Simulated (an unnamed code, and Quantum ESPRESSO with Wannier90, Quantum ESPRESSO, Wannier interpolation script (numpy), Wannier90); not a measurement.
## VPt2: Hall conductivities by two programs

Aim: run one cell of VPt2 through two programs and see how far the Hall conductivities agree.

Program: unnamed code, and Quantum ESPRESSO with Wannier90. Level of theory: PBEsol, plane waves, spinors with spin–orbit coupling; Wannier interpolation. Results are calculated unless marked as measured.

**1. Set-up**

It takes space group Immm (No. 71, orthorhombic). The conventional cell has a = 2.730 Å, b = 3.800 Å, c = 8.323 Å, α = 90.00°, β = 90.00°, γ = 90.00°. V has 10 Pt at 2.69 to 2.84 Å and 2 V at 2.73 Å nearest. Nearest to Pt lie 7 Pt at 2.65 to 2.79 Å and 5 V at 2.69 to 2.84 Å. Farther neighbours are not listed.

The cell is taken from the Crystallography Open Database. 

**2. SCF on spinors, the unnamed code**

Without spin–orbit coupling the spin Hall conductivity of a non-magnetic crystal vanishes, so the run uses two-component states. It also sets the energy scale for the windows of the Wannier step. A path through the zone is solved too, as a test for the model.

Contents of input.yaml:

```yaml
crystal:
  lattice:
    - [-1.365, 1.9, 4.1615]
    - [1.365, -1.9, 4.1615]
    - [1.365, 1.9, -4.1615]
  atoms:
    - { symbol: V, position: [0.0, 0.0, 0.0] }
    - { symbol: Pt, position: [0.659, 0.659, 0.0] }
    - { symbol: Pt, position: [0.341, 0.341, 0.0] }
kpoints:
  mp_grid: { grid: [9, 9, 9] }
  band_path:
    path:
      - [0.0, 0.0, 0.0]
      - [0.5, 0.5, -0.5]
      - [0.2768971035, 0.7231028965, -0.2768971035]
      - [-0.2768971035, 0.2768971035, 0.2768971035]
      - [0.0, 0.0, 0.0]
      - [0.3021131605, -0.3021131605, 0.3021131605]
    npoints: 15
scf:
  occupations: { method: fermi_dirac, width: 0.05 }
  n_extra_bands: 31
  max_iter: 120
hamiltonian:
  xc: pbesol
magnetization:
  noncollinear: true
  spin_orbit: true
output:
  write_bands: true
  eigenvalues: true
checkpoint:
  write: ck
```

The run is started by

```bash
> dft run input.yaml --threads 4 --pin off --max-ram 9216MiB --backend cpu --events-out ev --progress --plain --runs-dir out
```

Numbers of over 12 decimals in the logs are rounded to 6 here.

Output:

```text
[...]
k-point 0: bands = [... 45 lower, 20.3271, 20.8345, 20.8345, 20.9368, 20.9368, 21.8127, 21.8127, 22.7671, ... 27 higher]
  k-point 1: bands = [... 45 lower, 20.1188, 20.5805, 20.5805, 21.7864, 21.7864, 21.9480, 21.9480, 22.7360, ... 27 higher]
  k-point 2: bands = [... 45 lower, 20.3358, 21.0132, 21.0132, 21.8975, 21.8975, 22.2044, 22.2044, 22.7633, ... 27 higher]
  k-point 124: bands = [... 45 lower, 20.6279, 21.2535, 21.2535, 21.4853, 21.4853, 22.4827, 22.4827, 23.0240, ... 27 higher]
[key lines of the parts left out:]
SCF converged after 11 iterations
Magnetization: |M| = 0.0000 μB,  M = (+0.0000, +0.0000, +0.0000) μB
Free energy (F): -27722.611613 eV
Fermi energy:    21.763181 eV
```

Run time: 31 s. Hardware: 4 threads of Intel Xeon at 2.70GHz, shared host; peak memory 1 GiB; 1.9 min of CPU time.

Read from the output:

* Fermi energy: 21.76 eV

The run, held to time reversal, converged; its Fermi energy lies at 21.76 eV on this program's zero.

**3. Wannier functions**

Hall sums need up to millions of k-points, far too many to solve directly. Wannier functions carry the Hamiltonian from a coarse mesh to any point. States in the frozen window are kept exactly on the mesh, and the wide outer window gives the s and p orbitals states to project on.

Trial orbitals: V 4s, V 4p, V 3d, Pt 6s, Pt 6p and Pt 5d (54 spinor functions). The windows are counted from the Fermi energy of the run before: outer to 42.0 eV above it, frozen to 3.0 eV.

input.yaml, the sections that differ from step 2:

```yaml
kpoints:
  mp_grid: { grid: [9, 9, 9] }
checkpoint:
  read: ck
output:
  wannier:
    kmesh: [6, 6, 6]
    projections:
      - { species: V, l: s, shell: 4 }
      - { species: V, l: p, shell: 4 }
      - { species: V, l: d, shell: 3 }
      - { species: Pt, l: s, shell: 6 }
      - { species: Pt, l: p, shell: 6 }
      - { species: Pt, l: d, shell: 5 }
    seedname: w
    disentanglement: { window: [11.83, 63.81], frozen_window: [11.83, 24.76] }
# crystal, scf, hamiltonian, magnetization: as in step 2
```

Output:

```text
[...]
V: the file doesn't list 4p, so it is added from the neutral free atom; the dataset's partial waves leave at most 5.0e-3 of an orbital's norm unspanned inside its sphere
Pt: the file doesn't list 6p, so it is added from the neutral free atom; the dataset's partial waves leave at most 1.5e-2 of an orbital's norm unspanned inside its sphere
[...]
k-point 0: bands = [... 45 lower, 20.3271, 20.8344, 20.8344, 20.9368, 20.9368, 21.8127, 21.8127, 22.7670, ... 27 higher]
  k-point 1: bands = [... 45 lower, 20.1188, 20.5805, 20.5805, 21.7864, 21.7864, 21.9480, 21.9480, 22.7360, ... 27 higher]
  k-point 2: bands = [... 45 lower, 20.3358, 21.0132, 21.0132, 21.8974, 21.8974, 22.2044, 22.2044, 22.7633, ... 27 higher]
  k-point 124: bands = [... 45 lower, 20.6279, 21.2535, 21.2535, 21.4853, 21.4853, 22.4826, 22.4826, 23.0240, ... 27 higher]
[key lines of the parts left out:]
SCF converged after 3 iterations
Magnetization: |M| = 0.0000 μB,  M = (+0.0000, +0.0000, +0.0000) μB
Free energy (F): -27722.611613 eV
Fermi energy:    21.763166 eV
```

The job ended after 2.1 min (4 threads; peak memory 3.2 GiB).

The run wrote the overlaps, projections and energies for the next step.

**4. Interpolation on dense meshes**

The spin Berry curvature peaks sharply where spin–orbit coupling splits states near the Fermi energy, so the sum is repeated on finer meshes, and a temperature smooths the occupation step.

A script picks the subspace from the projections, lowers the spread by a short descent, and takes spin and orbital operators from the orthonormalised projections. Pairs of states closer than 0.02 eV are damped in the spin and orbital sums (the key broadening serves the optics alone). Meshes are rounded to multiples of the Wannier mesh, and the results are averaged over the point group, which imposes its zeros and equalities. The tops of the windows are set anew from the energies on the Wannier mesh. 

Contents of berry.in:

```
seed = w
model = projections
fermi_energy = 21.76318
temperature = 300
threads = 4
electrons = 25
meshes = 12 12 12  30 30 30  48 48 48
reduce_mesh = true
outer_window = 11.83 63.69
frozen_window = 11.83 24.76
subspace_iterations = 15
spread_steps = 150
start = atomic
broadening = 0.1
bands_file = bands.tsv
path = 0 0 0  0.5 0.5 -0.5  0.2768971 0.7231029 -0.2768971  -0.2768971 0.2768971 0.2768971  0 0 0  0.30211316 -0.30211316 0.30211316
check_window = 1.5
```

The run is started by

```bash
> python berry.py berry.in
```

Output:

```text
Wannier interpolation of Berry-phase quantities

 bands 130, functions 54, k-points 216 (6 6 6), neighbours 10
 states in the outer window: 96 to 104; frozen: 32 to 36
 subspace: Omega_I = 43.1819 A^2 after 15 iterations; least singular value of the projections 5.07e-02; spread descent 150 steps; share on the trial orbitals 0.9914
 total spread 59.9727 A^2
   n      centre (A)                     spread (A^2)
   1   -0.5868    0.0939   -0.1756     1.1352
   2    0.5882    0.1097   -0.2578     1.2046
   3   -0.1083    0.0369    0.7073     1.3104
   4    0.2221    0.0428    0.6711     1.3234
   5    0.5912    0.0953   -0.1747     1.3290
   6   -0.6553    0.1127   -0.2249     1.2484
[...]
sums are averaged over 16 operations of the point group (8 with time reversal)
 Fermi level of the model for 25 electrons at 300 K: 21.7523 eV (-11 meV from the typed one)

 bands on the path within 1.5 eV of the Fermi level: miss against the run's own, r.m.s. 2.8 meV, largest 17 meV (1550 levels)
 model ready after 247 s

 anomalous Hall conductivity at the Fermi level (S/cm)
   mesh            T = 0: yz          zx          xy    |  T: yz          zx          xy       seconds   points summed
   12   12   12          0.0         0.0         0.0  |         0.0         0.0         0.0       4.8      1728
   30   30   30          0.0         0.0         0.0  |         0.0         0.0         0.0      16.4      5832
   48   48   48          0.0         0.0         0.0  |         0.0         0.0         0.0      65.9     20520
 mesh 12 12 12: spin Hall z:xy x:yz y:zx     101.7     515.3     377.3; orbital    3604.8    2416.0    2731.4; Nernst   0.000   0.000   0.000
 mesh 30 30 30: spin Hall z:xy x:yz y:zx     127.0     466.6     340.8; orbital    3689.1    2376.8    2720.1; Nernst   0.000   0.000   0.000
 mesh 48 48 48: spin Hall z:xy x:yz y:zx     124.9     465.9     334.5; orbital    3694.6    2376.5    2711.9; Nernst   0.000   0.000   0.000
 largest part removed by the averaging on the shifted mesh 12 12 12 (noise of model and mesh): ahc 8, shc 21, ohc 65

 at the Fermi level, T = 300 K: states below 24.998, density of states 2.142 /eV a cell
[...]
plasma energies xx yy zz (eV):    7.176    4.802    2.943
[...]
spin Hall conductivity ((hbar/e) S/cm); rows current, columns field
   x         0.0        0.0        0.0
             0.0        0.0      465.9
             0.0     -398.9        0.0
   y         0.0        0.0     -382.1
             0.0        0.0        0.0
           334.5        0.0        0.0
   z         0.0      124.9        0.0
          -196.5        0.0        0.0
             0.0        0.0        0.0
 orbital (atom-centred) Hall conductivity ((hbar/e) S/cm); rows current, columns field
   x         0.0        0.0        0.0
             0.0        0.0     2376.5
             0.0    -3961.4        0.0
   y         0.0        0.0    -3045.0
             0.0        0.0        0.0
          2711.9        0.0        0.0
   z         0.0     3694.6        0.0
         -2796.2        0.0        0.0
             0.0        0.0        0.0
[...]
done after 334 s
```

The job ended after 5.6 min (4 threads; peak memory 2.7 GiB; 9.8 min of CPU time).

The model follows the run's bands within 1.5 eV of the Fermi energy to 2.8 meV r.m.s. and 17 meV at worst, inside the 50 and 400 meV that were set as limits.

On the meshes from coarse to fine the spin Hall component z:xy at 300 K reads 102, 127 and 125 (hbar/e) S/cm. The last step changes it by about 2 %.

T = 300 K, mesh [48, 48, 48]. Spin Hall conductivity against shift of the Fermi energy, zero at the neutral filling; values in (hbar/e) S/cm:

```csv
shift of the Fermi energy (eV),z:xy,x:yz,y:zx
-1.50,264,48.6,802
-1.40,327,34.6,1152
-1.35,421,105,1151
-1.25,648,233,1007
-1.20,734,299,952
-1.10,820,508,866
-1.00,719,586,890
-0.95,585,551,971
-0.85,225,443,1136
-0.75,30,195,928
-0.70,6.7,88,838
-0.60,17.4,56.4,625
-0.55,22.6,77.5,505
-0.45,108,158,284
-0.35,77.5,256,294
-0.30,81.8,299,311
-0.20,97.8,362,294
-0.10,114,419,310
-0.05,120,446,322
0.00,125,466,334
0.05,131,479,349
0.10,140,486,367
0.20,167,488,394
0.30,200,481,427
0.35,240,474,444
0.45,359,449,460
0.55,469,400,478
0.60,528,374,514
0.70,840,382,560
0.75,941,479,591
0.85,1088,821,800
0.95,1256,1109,1285
1.00,1207,1156,1511
1.10,922,1116,1620
1.20,659,1278,1501
1.25,580,1428,1495
1.35,794,1810,1526
1.40,941,1931,1597
1.50,1104,1893,1544
```

**5. SCF on spinors, Quantum ESPRESSO**

The second program starts from the same cell.

Contents of scf.in:

```
&control
  calculation = 'scf', prefix = 'w', outdir = './tmp', pseudo_dir = './pseudo'
/
&system
  ibrav = 0, nat = 3, ntyp = 2
  ecutwfc = 71
  occupations = 'smearing', smearing = 'fd', degauss = 0.003675
  nbnd = 81
  noncolin = .true., lspinorb = .true.
/
&electrons
  conv_thr = 1e-09, mixing_beta = 0.4, mixing_mode = 'plain', electron_maxstep = 100
/
CELL_PARAMETERS angstrom
 -1.36500000 1.90000000 4.16150000
 1.36500000 -1.90000000 4.16150000
 1.36500000 1.90000000 -4.16150000
ATOMIC_SPECIES
 V 1.0 V.upf
 Pt 1.0 Pt.upf
ATOMIC_POSITIONS crystal
 V 0.00000000 0.00000000 0.00000000
 Pt 0.65900000 0.65900000 0.00000000
 Pt 0.34100000 0.34100000 0.00000000
K_POINTS automatic
 9 9 9 0 0 0
```

The run is started by

```bash
> OMP_NUM_THREADS=1 mpirun -n 4 pw.x -nk 4 -in scf.in > scf.out
```

Output:

```text
[excerpt: banner, timings and solver notes left out]
Program PWSCF v.7.5 starts
     bravais-lattice index     =            0
     lattice parameter (alat)  =       9.0216  a.u.
     unit-cell volume          =     291.3351 (a.u.)^3
     number of atoms/cell      =            3
     number of atomic types    =            2
     number of electrons       =        49.00
     number of Kohn-Sham states=           81
[...]
Called by electrons:
     Called by c_bands:
     Called by *egterg:
     Called by h_psi:
     General routines
     Parallel routines
=------------------------------------------------------------------------------=
   JOB DONE.
=------------------------------------------------------------------------------=
=------------------------------------------------------------------------------=
   JOB DONE.
=------------------------------------------------------------------------------=
[key lines of the parts left out:]
!    total energy              =    -670.66596216 Ry
the Fermi energy is    21.9347 ev
convergence has been achieved in  14 iterations
```

Read from the output:

* Fermi energy: 21.93 eV

The run, held to time reversal, converged; its Fermi energy lies at 21.93 eV on this program's zero.

**6. Non-self-consistent run**

This interface needs every point of a uniform mesh, without symmetry, and many empty states for the outer window.

Contents of nscf.in:

```
&control
  calculation = 'nscf', prefix = 'w', outdir = './tmp', pseudo_dir = './pseudo', verbosity = 'low'
/
&system
  ibrav = 0, nat = 3, ntyp = 2
  ecutwfc = 71
  occupations = 'smearing', smearing = 'fd', degauss = 0.003675
  nbnd = 134
  noncolin = .true., lspinorb = .true.
  nosym = .true., noinv = .true.
/
&electrons
  conv_thr = 1e-09, mixing_beta = 0.4, mixing_mode = 'plain', electron_maxstep = 100, diago_full_acc = .true.
/
CELL_PARAMETERS angstrom
 -1.36500000 1.90000000 4.16150000
 1.36500000 -1.90000000 4.16150000
 1.36500000 1.90000000 -4.16150000
ATOMIC_SPECIES
 V 1.0 V.upf
 Pt 1.0 Pt.upf
ATOMIC_POSITIONS crystal
 V 0.00000000 0.00000000 0.00000000
 Pt 0.65900000 0.65900000 0.00000000
 Pt 0.34100000 0.34100000 0.00000000
K_POINTS crystal
216
 0.0000000000 0.0000000000 0.0000000000 0.00462963
 0.0000000000 0.0000000000 0.1666666667 0.00462963
 0.0000000000 0.0000000000 0.3333333333 0.00462963
 ... (the rest of the uniform mesh)
```

The run is started by

```bash
> OMP_NUM_THREADS=1 mpirun -n 4 pw.x -nk 4 -in nscf.in > nscf.out
```

Output:

```text
[excerpt: banner, timings and solver notes left out]
[banner, memory and clock lines left out]
     bravais-lattice index     =            0
     lattice parameter (alat)  =       9.0216  a.u.
     unit-cell volume          =     291.3351 (a.u.)^3
     number of atoms/cell      =            3
     number of atomic types    =            2
     number of electrons       =        49.00
     number of Kohn-Sham states=          134
     kinetic-energy cutoff     =      71.0000  Ry
     charge density cutoff     =     284.0000  Ry
[...]
Dense  grid:    23593 G-vectors     FFT dimensions: (  50,  50,  50)
     The potential is recalculated from file :
     ./tmp/w.save/charge-density
     Starting wfcs are   60 randomized atomic wfcs +   74 random wfcs
     Band Structure Calculation
     End of band structure calculation
     Number of k-points >= 100: set verbosity='high' to print the bands.
     the Fermi energy is    21.9044 ev
     (compare with:    21.9347 eV, computed in scf)
     XML data file, pseudopotentials, collected wavefunctions
```

**7. Overlaps, projections and spin matrices**

Overlaps between neighbouring points give spreads and the position operator; the spin matrices serve the spin current.

Contents of pw2wan.in:

```
&inputpp
  outdir = './tmp', prefix = 'w', seedname = 'w'
  write_mmn = .true., write_amn = .true., write_spn = .true., spn_formatted = .true.
/
```

The run is started by

```bash
> OMP_NUM_THREADS=1 mpirun -n 4 pw2wannier90.x -in pw2wan.in > pw2wannier90.out
```

Output:

```text
[excerpt: banner, timings and solver notes left out]
[banner, memory and clock lines left out]
     Reading nscf_save data
     ./tmp/w.save/
     IMPORTANT: XC functional enforced from input :
     Exchange-correlation= PBESOL
                           (   1   4  10   8   0   0   0)
     Any further DFT definition will be discarded
     Please, verify this is what you really want
     Reading collected, re-writing distributed wavefunctions
      Spin CASE ( non-collinear )
  Wannier mode is: standalone
  -----------------
  *** Reading nnkp
  -----------------
[...]
0.000000    0.000000    0.000000  1  1  1    1.000000
[... cut ...]
  *** Compute  A projections
  Number of local k points =      216
  AMN calculated
  ---------------
  *** Compute  M
  ---------------
  Number of local k points =      216
  MMN calculated
  ------------------
  *** Compute  Spin
  ------------------
  Number of local k points =      216
  SPIN calculated
  *** Orbital terms are not computed
  *** SHC terms are not computed
  ----------------
  *** Write bands
  ----------------
  *** Plot info is not printed
  *** Parity info is not printed
  ------------
  *** Stop pp
  ------------
     Internal routines:
     Internal routines:
```

**8. Subspace and localisation**

Wannier90 first disentangles the subspace, then fixes the gauge.

Contents of w.win:

```
num_wann = 54
num_bands = 110
exclude_bands = 1-24
dis_win_max = 65.36
dis_froz_max = 24.93
dis_num_iter = 200
dis_conv_tol = 1e-7
dis_mix_ratio = 0.8
num_iter = 200
conv_tol = 1e-6
conv_window = 4
num_print_cycles = 50
guiding_centres = true
spinors = true
spn_formatted = true
write_u_matrices = true
begin projections
f=0.000000,0.000000,0.000000:s;p;d
f=0.659000,0.659000,0.000000:s;p;d
f=0.341000,0.341000,0.000000:s;p;d
end projections
begin unit_cell_cart
ang
 -1.36500000 1.90000000 4.16150000
 1.36500000 -1.90000000 4.16150000
 1.36500000 1.90000000 -4.16150000
end unit_cell_cart
begin atoms_frac
V 0.00000000 0.00000000 0.00000000
Pt 0.65900000 0.65900000 0.00000000
Pt 0.34100000 0.34100000 0.00000000
end atoms_frac
mp_grid = 6 6 6
begin kpoints
 0.0000000000 0.0000000000 0.0000000000
 0.0000000000 0.0000000000 0.1666666667
 0.0000000000 0.0000000000 0.3333333333
 ... (the rest of the uniform mesh)
end kpoints
```

The run is started by

```bash
> OMP_NUM_THREADS=1 mpirun -n 4 wannier90.x w > wannier90.out
```

Output:

```text
[excerpt: banners, tables of k-points and intermediate centres left out]
                                    SYSTEM
                                    ------
                              Lattice Vectors (Ang)
                    a_1    -1.365000   1.900000   4.161500
                    a_2     1.365000  -1.900000   4.161500
                    a_3     1.365000   1.900000  -4.161500
                   Unit Cell Volume:      43.17140  (Ang^3)
                        Reciprocal-Space Vectors (Ang^-1)
                    b_1     0.000000   1.653470   0.754918
[...]
 All done: wannier90 exiting
```

Wannier90's subspace iteration was stopped at its cap, which is common practice; the check of the interpolation is the first test of the model.

Numbers from this step:

```
gauge-invariant spread : 42.15 Å²
diagonal spread        : 0.01386 Å²
off-diagonal spread    : 11.52 Å²
total spread           : 53.68 Å²
```

Interpolated by postw90 (geninterp) along a path through the zone, the model misses the run's bands near the Fermi energy by 4.5 meV r.m.s. (37 meV at most).

(Continued in part 2 of 2.)

[Logs and program files are shortened in this print: banners, set-up blocks, solver, clock and traceback lines can be left out without a mark of their own.]

[Logs are printed without paths, hosts, clocks, repeated set-up lines and the standing remarks that a program may print on its own settings, such as how far it seeks lower states.]

[Hosts, paths, dates, database ids (printed as entryN), source tags and the programs' standing remarks are cut or masked in the printed files.]

[Where a cell is said to come from a database of computed structures, the database is the Materials Project.]

[Lattice constants of own cells that a recipe calls measured were typed without a cited source.]
